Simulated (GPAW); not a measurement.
# BP: convergence and level of theory in optics

Settings are changed, step by step, from a base run on BP.

Main program and level: GPAW 26.7.0; DFT, PBE, plane-wave PAW (GPAW data sets), scalar-relativistic, RPA, optical limit.

### Step 1. The starting structure

It takes space group F-43m (No. 216, cubic). The conventional cell has a = 4.538 Å, b = 4.538 Å, c = 4.538 Å, α = 90.00°, β = 90.00°, γ = 90.00°. P has 4 B at 1.97 Å nearest. Nearest to B lie 4 P at 1.97 Å. Farther neighbours are not listed.

As a file:

```
P B
1.0
     0.00000    2.26900    2.26900
     2.26900    0.00000    2.26900
     2.26900    2.26900    0.00000
P B
1 1
Direct
  0.75000 0.75000 0.75000
  0.00000 0.00000 0.00000
```

### Step 2. Ground state

The self-consistent density comes first; it also tells whether there is a gap, which decides the occupations and the need for a Drude term.

This step: DFT, PBE, plane-wave PAW (GPAW data sets), scalar-relativistic, ground state (GPAW 26.7.0).

gs.py

```python
from ase import Atoms
from ase.dft.bandgap import bandgap
from gpaw import GPAW, PW, FermiDirac

atoms = Atoms(['P', 'B'],
              cell=[[0.00000000, 2.26900000, 2.26900000],
                    [2.26900000, 0.00000000, 2.26900000],
                    [2.26900000, 2.26900000, 0.00000000]],
              scaled_positions=[[0.75000000, 0.75000000, 0.75000000],
                                [0.00000000, 0.00000000, 0.00000000]],
              pbc=[True, True, True])
atoms.calc = GPAW(mode=PW(450), xc='PBE', kpts={'size': (8, 8, 8), 'gamma': True},
                  occupations=FermiDirac(0.05), maxiter=150, txt='gs.txt')
print('energy (eV)', atoms.get_potential_energy())
print('Fermi level (eV)', atoms.calc.get_fermi_level())
print('valence electrons', atoms.calc.get_number_of_electrons())
print('gap (eV)', bandgap(atoms.calc, output=None)[0])
print('direct gap (eV)', bandgap(atoms.calc, direct=True, output=None)[0])
atoms.calc.write('gs.gpw')
```

Command:

```bash
> OMP_NUM_THREADS=1 python gs.py
```

Numbers of over 12 decimals in the logs are rounded to 6 here.

The program printed:

```text
__  _  _
 | _ |_)|_||  |
 |__||  | ||/\| - 26.7.0

Versions:
  Python: 3.12.14
  ASE:    3.29.0
  Numpy:  2.5.5
  Scipy:  1.18.1
  Libxc:  7.0.0

Input parameters:
  mode=PW(ecut=450.000000),
  kpts=MonkhorstPack(size=(8, 8, 8), gamma=True),
  maxiter=150,
  occupations=Occupations(name='fermi-dirac', width=0.05, fixmagmom=False),
  xc=XC(name='PBE')

Diagonalizing LCAO Hamiltonian
Converting LCAO to pw mode

[...]
|          6 |        11.617 |     0.000 |
|          7 |        15.607 |     0.000 |

Gap: 1.276 eV
Transition (v -> c):
  (s=0, k=0, n=3, [0.00, 0.00, 0.00]) -> (s=0, k=12, n=4, [0.38, 0.38, 0.00])
Direct/indirect transitions are different
Direct gap: 3.405 eV
Transition at: (s=0, k=0, n=3, [0.00, 0.00, 0.00])

--- standard output ---
energy (eV) -12.875526
Fermi level (eV) 8.828546
valence electrons 8.0
gap (eV) 1.275604
direct gap (eV) 3.405372
[key lines of the parts left out:]
Converged in 8 steps
Free energy:     -12.875526
dipole moment: (-3.336187, -3.336187, -3.336187)  # |e|*Ang
```

Elapsed: 2.8 s, on 1 thread of Arm Neoverse V2, shared host; peak memory 0.12 GiB.

Read-outs, printed or worked out from the files:

| Quantity | Value |
| --- | --- |
| energy | -12.88 eV |
| Fermi energy | 8.829 eV |
| gap on the k-mesh | 1.276 eV |
| direct gap on the mesh | 3.405 eV |
| electrons | 8 |

There is a gap, 1.28 eV on this mesh (points off the mesh can give less), so no carriers' term is needed.

### Step 3. Bands for the response

The response needs many more empty bands than the density does.

This step: DFT, PBE, plane-wave PAW (GPAW data sets), scalar-relativistic, bands at fixed density (GPAW 26.7.0).

nscf.py

```python
from ase.dft.bandgap import bandgap
from gpaw import GPAW, FermiDirac

calc = GPAW('gs.gpw').fixed_density(kpts={'size': (16, 16, 16), 'gamma': True}, nbands=25, convergence={'bands': 19},
                                    occupations=FermiDirac(0.001), txt='nscf.txt')
print('gap (eV)', bandgap(calc, output=None)[0])
print('direct gap (eV)', bandgap(calc, direct=True, output=None)[0])
print('top band over the Fermi level (eV)', min(calc.get_eigenvalues(kpt=k)[18] for k in range(len(calc.get_ibz_k_points()))) - calc.get_fermi_level())
calc.write('full.gpw', mode='all')
```

Command:

```bash
> OMP_NUM_THREADS=1 python nscf.py
```

The program printed:

```text
Diagonalizing LCAO Hamiltonian
Converting LCAO to pw mode
convergence criteria:
- Maximum integral of absolute [eigenst]ate change: 4e-08 eV^2 / valence electron
maximum number of iterations: 150

SCF iterations
|iter     |      energy | eigst |  dens |
|iter:   1||             | +3.10 |       |
|iter:   2||             | +1.33 |       |
|iter:   3||             | -0.94 |       |
|iter:   4||             | -2.59 |       |
|iter:   5||             | -4.47 |       |
|iter:   6||             | -5.98 |       |
|iter:   7||             | -7.26 |       |
|iter:   8||             | -8.22c|       |
SCF steps: 8
  __  _  _
 | _ |_)|_||  |
 |__||  | ||/\| - 26.7.0

Versions:
  Python: 3.12.14
  ASE:    3.29.0
  Numpy:  2.5.5
  Scipy:  1.18.1
  Libxc:  7.0.0

Input parameters:
  mode=PW(ecut=450.000000),
  convergence={'bands': 19},
  gpts=array([16, 16, 16]),
  kpts=MonkhorstPack(size=(16, 16, 16), gamma=True),
  maxiter=150,
  nbands=25,
  occupations=Occupations(name='fermi-dirac', width=0.001, fixmagmom=False),
  parallel={},
  xc=XC(name='PBE')

--- standard output ---
gap (eV) 1.253291
direct gap (eV) 3.405372
top band over the Fermi level (eV) 28.834340
```

Run time: 20 s. Hardware: 1 thread; peak memory 0.17 GiB.

Numbers from this step:

```
gap on the k-mesh : 1.253 eV
```

### Step 4. Dielectric function, RPA

Local fields let the induced charge screen the field inside the cell, which as a rule lowers ε, most along directions where the density is uneven.

This step: DFT, PBE, plane-wave PAW (GPAW data sets), scalar-relativistic, RPA, optical limit (GPAW 26.7.0).

df.py

```python
from gpaw.response.df import DielectricFunction

df = DielectricFunction('full.gpw', frequencies={'type': 'nonlinear', 'domega0': 0.03, 'omega2': 8},
                        ecut=30,
                        eta=0.1,
                        nbands=19,
                        txt='df.txt')
for direction in ['x']:
    df.get_dielectric_function(xc='RPA', direction=direction, filename=f'df_{direction}.csv')
```

Command:

```bash
> OMP_NUM_THREADS=1 python df.py
```

The program printed:

```text
Using integrator: PointIntegrator
NonLinearFrequencyDescriptor(from 0.000 to 52.646 eV, 472 points)
Nonperiodic BCs:  [False False False]
Using integrator: PointIntegrator
NonLinearFrequencyDescriptor(from 0.000 to 52.646 eV, 472 points)
Nonperiodic BCs:  [False False False]

Calculating chi0 body with:
    Ground state adapter containing:
    Number of spins: 1
    Number of kpoints: 4096
    Number of irreducible kpoints: 145
    Number of completely occupied states: 4
    Number of partially occupied states: 4

    Linear response parametrization:
    q_c: [0.0, 0.0, 0.0]
[...]
Calculating chi0 optical extensions with:
    Ground state adapter containing:
    Number of spins: 1
    Number of kpoints: 4096
    Number of irreducible kpoints: 145
    Number of completely occupied states: 4
    Number of partially occupied states: 4

    Linear response parametrization:
    Number of frequency points: 472
    Planewave cutoff: 30.0
    Number of bands: 19
    Number of planewaves: 15
    Broadening (eta): 0.1
Integrating chi0 head and wings.

Symmetries of q_c:
    Direct symmetries (Uq -> q): 24
    Indirect symmetries (TUq -> q): 24
In total 48 allowed symmetries.

145 groups of equivalent kpoints. 96.4599609375% reduction.

Integral kind: spectral function wings
```

It took 3.4 s on 1 thread; peak memory 0.2 GiB.

Numbers from this step:

| Property | Result |
| --- | --- |
| electronic dielectric constant ε∞, mean over x, y and z (by symmetry where fewer were run) | 8.935 |
| main peak of Im epsilon, first axis | 5.802 eV |

The Im ε, E ∥ x has structure finer than the step of the table below, so its rows give means over 1 eV, whole bins alone (the curve runs from 0 to 25.0 eV). Peaks (eV: height): 5.8: 32.1, 6.3: 31.5.

Values under the direct gap are tails of Lorentzian lines. The Im ε, E ∥ x by photon energy; means over each step:

photon energy (eV), Im ε, E ∥ x and a bar:
```
        1        0.1 
        2        0.1 
        3        0.6 #
        4        4.6 #####
        5       11.4 #############
        6       26.8 ##############################
        7       11.2 ############
        8        8.2 #########
        9        4.4 #####
       10        3.2 ####
       11        2.5 ###
       12        1.7 ##
       13        1.5 ##
       14        1.0 #
       15        0.9 #
       16        0.7 #
       17        0.5 #
       18        0.4 
       19        0.4 
       20        0.4 
       21        0.3 
       22        0.3 
       23        0.3 
       24        0.1
```

### Step 5. Fewer bands

Transitions reach only as high as the empty bands summed, and the bands left out also lower the static response.

Edit df.py of step 4 so:

```diff
@@ -5,3 +5,3 @@
                         eta=0.1,
-                        nbands=19,
+                        nbands=9,
                         txt='df.txt')
```

Command:

```bash
> OMP_NUM_THREADS=1 python df.py
```

The program printed:

```text
Using integrator: PointIntegrator
NonLinearFrequencyDescriptor(from 0.000 to 30.866 eV, 397 points)
Nonperiodic BCs:  [False False False]
Using integrator: PointIntegrator
NonLinearFrequencyDescriptor(from 0.000 to 30.866 eV, 397 points)
Nonperiodic BCs:  [False False False]

Calculating chi0 body with:
    Ground state adapter containing:
    Number of spins: 1
    Number of kpoints: 4096
    Number of irreducible kpoints: 145
    Number of completely occupied states: 4
    Number of partially occupied states: 4

    Linear response parametrization:
    q_c: [0.0, 0.0, 0.0]
[...]
Calculating chi0 optical extensions with:
    Ground state adapter containing:
    Number of spins: 1
    Number of kpoints: 4096
    Number of irreducible kpoints: 145
    Number of completely occupied states: 4
    Number of partially occupied states: 4

    Linear response parametrization:
    Number of frequency points: 397
    Planewave cutoff: 30.0
    Number of bands: 9
    Number of planewaves: 15
    Broadening (eta): 0.1
Integrating chi0 head and wings.

Symmetries of q_c:
    Direct symmetries (Uq -> q): 24
    Indirect symmetries (TUq -> q): 24
In total 48 allowed symmetries.

145 groups of equivalent kpoints. 96.4599609375% reduction.

Integral kind: spectral function wings
```

Wall time 2.6 s (1 thread); peak memory 0.2 GiB.

Numbers from this step:

* electronic dielectric constant ε∞, mean over x, y and z (by symmetry where fewer were run): 8.846
* main peak of Im epsilon, first axis: 5.803 eV

The runs together. The Im ε by photon energy; read off at these points:

```
photon energy (eV)  base run  fewer bands
              0.00         0            0
              0.50    0.0232       0.0231
              1.00    0.0492       0.0489
              1.50    0.0815       0.0810
              2.00     0.127        0.126
              2.50     0.203        0.202
              3.00     0.383        0.381
              3.50      1.75         1.74
              4.00      4.13         4.10
              4.50      5.99         5.95
              5.00      9.99         9.91
              5.50      20.8         20.5
              5.82      32.0         31.7
              6.00      21.4         21.2
              6.33      31.4         31.2
              6.50      20.9         21.1
              7.00      10.4         10.4
              7.50      7.08         7.10
              8.00      8.77         8.79
              8.15      9.40         9.46
              8.50      6.74         6.83
              9.00      4.29         4.36
              9.50      3.05         3.11
             10.00      3.31         3.38
             10.50      3.04         3.15
             11.00      2.41         2.52
             11.50      1.54         1.60
             12.00      1.80         1.77
             12.50      1.54         1.43
             13.00      1.66         1.55
             13.50     0.930        0.852
             14.00      1.11        0.967
             14.50     0.982            -
             15.00     0.952            -
             15.50     0.706            -
             16.00     0.663            -
             16.50     0.571            -
             17.00     0.531            -
             17.50     0.459            -
             18.00     0.432            -
             18.50     0.392            -
             19.00     0.376            -
             19.50     0.360            -
             20.00     0.362            -
             20.50     0.401            -
             21.00     0.358            -
             21.50     0.247            -
             22.00     0.312            -
             22.50     0.331            -
             23.00     0.328            -
             23.50     0.216            -
             24.00     0.137            -
             24.50    0.0944            -
```

ε∞ goes from 8.94 to 8.85 and the main peak stays at 5.80 eV, at about the same cost with the bands' step included (this step alone took 2.6 s, against 3.4 s).

### Step 6. Scissors of 1 eV

A scissors shift moves all empty bands up rigidly, as a cheap stand-in for the quasiparticle correction.

Edit df.py of step 5 so:

```diff
@@ -5,3 +5,4 @@
                         eta=0.1,
-                        nbands=9,
+                        nbands=19,
+                        eshift=1,
                         txt='df.txt')
```

Command:

```bash
> OMP_NUM_THREADS=1 python df.py
```

The program printed:

```text
Using integrator: PointIntegrator
NonLinearFrequencyDescriptor(from 0.000 to 52.646 eV, 472 points)
Nonperiodic BCs:  [False False False]
Using integrator: PointIntegrator
NonLinearFrequencyDescriptor(from 0.000 to 52.646 eV, 472 points)
Nonperiodic BCs:  [False False False]

Calculating chi0 body with:
    Ground state adapter containing:
    Number of spins: 1
    Number of kpoints: 4096
    Number of irreducible kpoints: 145
    Number of completely occupied states: 4
    Number of partially occupied states: 4

    Linear response parametrization:
    q_c: [0.0, 0.0, 0.0]
[...]
Calculating chi0 optical extensions with:
    Ground state adapter containing:
    Number of spins: 1
    Number of kpoints: 4096
    Number of irreducible kpoints: 145
    Number of completely occupied states: 4
    Number of partially occupied states: 4

    Linear response parametrization:
    Number of frequency points: 472
    Planewave cutoff: 30.0
    Number of bands: 19
    Number of planewaves: 15
    Broadening (eta): 0.1
Integrating chi0 head and wings.

Symmetries of q_c:
    Direct symmetries (Uq -> q): 24
    Indirect symmetries (TUq -> q): 24
In total 48 allowed symmetries.

145 groups of equivalent kpoints. 96.4599609375% reduction.

Integral kind: spectral function wings
```

The job ended after 3.4 s (1 thread; peak memory 0.2 GiB).

This step gave:

- electronic dielectric constant ε∞, mean over x, y and z (by symmetry where fewer were run): 7.843
- main peak of Im epsilon, first axis: 6.802 eV

The Im ε has structure finer than the step of the table below, so its rows give means over 1 eV, whole bins alone (the curve runs from 0 to 25.0 eV). Peaks (eV: height): base run 5.8: 32.1, 6.3: 31.5; scissors of 1 eV 6.8: 32.1, 7.3: 31.4.

The runs together. Table of Im ε by photon energy; means over each step:

```
photon energy (eV)  base run  scissors of 1 eV
                 1    0.0502            0.0294
                 2     0.132            0.0693
                 3     0.557             0.145
                 4      4.64             0.567
                 5      11.4              4.65
                 6      26.8              11.4
                 7      11.2              26.8
                 8      8.20              11.2
                 9      4.43              8.23
                10      3.20              4.45
                11      2.48              3.22
                12      1.66              2.49
                13      1.46              1.68
                14      1.02              1.48
                15     0.859              1.03
                16     0.669             0.866
                17     0.531             0.677
                18     0.431             0.537
                19     0.377             0.436
                20     0.367             0.381
                21     0.343             0.372
                22     0.296             0.349
                23     0.293             0.302
                24     0.147             0.300
```

ε∞ goes from 8.94 to 7.84 and the main peak goes from 5.80 to 6.80 eV, at about the same cost with the bands' step included (this step alone took 3.4 s, against 3.4 s).

### Step 7. A changed input

In this try the input is made faulty on purpose, to show what that does.

Edit df.py of step 6 so:

```diff
@@ -4,5 +4,4 @@
                         ecut=30,
-                        eta=0.1,
+                        eta=2.0,
                         nbands=19,
-                        eshift=1,
                         txt='df.txt')
```

Command:

```bash
> OMP_NUM_THREADS=1 python df.py
```

The program printed:

```text
Using integrator: PointIntegrator
NonLinearFrequencyDescriptor(from 0.000 to 52.646 eV, 472 points)
Nonperiodic BCs:  [False False False]
Using integrator: PointIntegrator
NonLinearFrequencyDescriptor(from 0.000 to 52.646 eV, 472 points)
Nonperiodic BCs:  [False False False]

Calculating chi0 body with:
    Ground state adapter containing:
    Number of spins: 1
    Number of kpoints: 4096
    Number of irreducible kpoints: 145
    Number of completely occupied states: 4
    Number of partially occupied states: 4

    Linear response parametrization:
    q_c: [0.0, 0.0, 0.0]
    Number of frequency points: 472
    Planewave cutoff: 30.0
    Number of bands: 19
    Number of planewaves: 15
    Broadening (eta): 2.0

Integrating chi0 body.

Symmetries of q_c:
    Direct symmetries (Uq -> q): 24
    Indirect symmetries (TUq -> q): 24
In total 48 allowed symmetries.

145 groups of equivalent kpoints. 96.4599609375% reduction.

Integral kind: spectral function

Calculating chi0 optical extensions with:
    Ground state adapter containing:
    Number of spins: 1
    Number of kpoints: 4096
    Number of irreducible kpoints: 145
    Number of completely occupied states: 4
    Number of partially occupied states: 4

    Linear response parametrization:
    Number of frequency points: 472
    Planewave cutoff: 30.0
    Number of bands: 19
    Number of planewaves: 15
    Broadening (eta): 2.0
Integrating chi0 head and wings.

Symmetries of q_c:
    Direct symmetries (Uq -> q): 24
    Indirect symmetries (TUq -> q): 24
In total 48 allowed symmetries.

145 groups of equivalent kpoints. 96.4599609375% reduction.

Integral kind: spectral function wings
```

The job ended after 3.4 s (1 thread; peak memory 0.2 GiB).

The run finished. A setting was moved off its sound value on purpose, so it serves as a test and not as the result.

The fault put into the input: a broadening of electronvolts.

The cure is to go back to the base run's input.

ε∞ goes from 8.94 to 8.14 and the main peak goes from 5.80 to 6.16 eV, at about the same cost with the bands' step included (this step alone took 3.4 s, against 3.4 s). The lines are 2 eV wide here and 0.1 eV there, which moves peaks by itself.

The Im ε has structure finer than the step of the table below, so its rows give means over 1 eV, whole bins alone (the curve runs from 0 to 25.0 eV). Peaks (eV: height): sound run 5.8: 32.1, 6.3: 31.5; this run 6.2: 8.71.

The runs together. Im ε against photon energy; means over each step:

```
photon energy (eV)  sound run  this run
                 1     0.0502     0.743
                 2      0.132      1.69
                 3      0.557      3.08
                 4       4.64      5.07
                 5       11.4      7.31
                 6       26.8      8.59
                 7       11.2      8.03
                 8       8.20      6.54
                 9       4.43      5.06
                10       3.20      3.89
                11       2.48      3.02
                12       1.66      2.38
                13       1.46      1.90
                14       1.02      1.53
                15      0.859      1.25
                16      0.669      1.03
                17      0.531     0.854
                18      0.431     0.719
                19      0.377     0.617
                20      0.367     0.539
                21      0.343     0.473
                22      0.296     0.413
                23      0.293     0.355
                24      0.147     0.297
```

(Part 1 of 2 ends here.)

[Machine, clock and banner lines and Python warnings are left out of the logs.]

[Logs are printed without paths, hosts, clocks, repeated set-up lines and the standing remarks that a program may print on its own settings, such as how far it seeks lower states.]

[Hosts, paths, dates, database ids (printed as entryN), source tags and the programs' standing remarks are cut or masked in the printed files.]
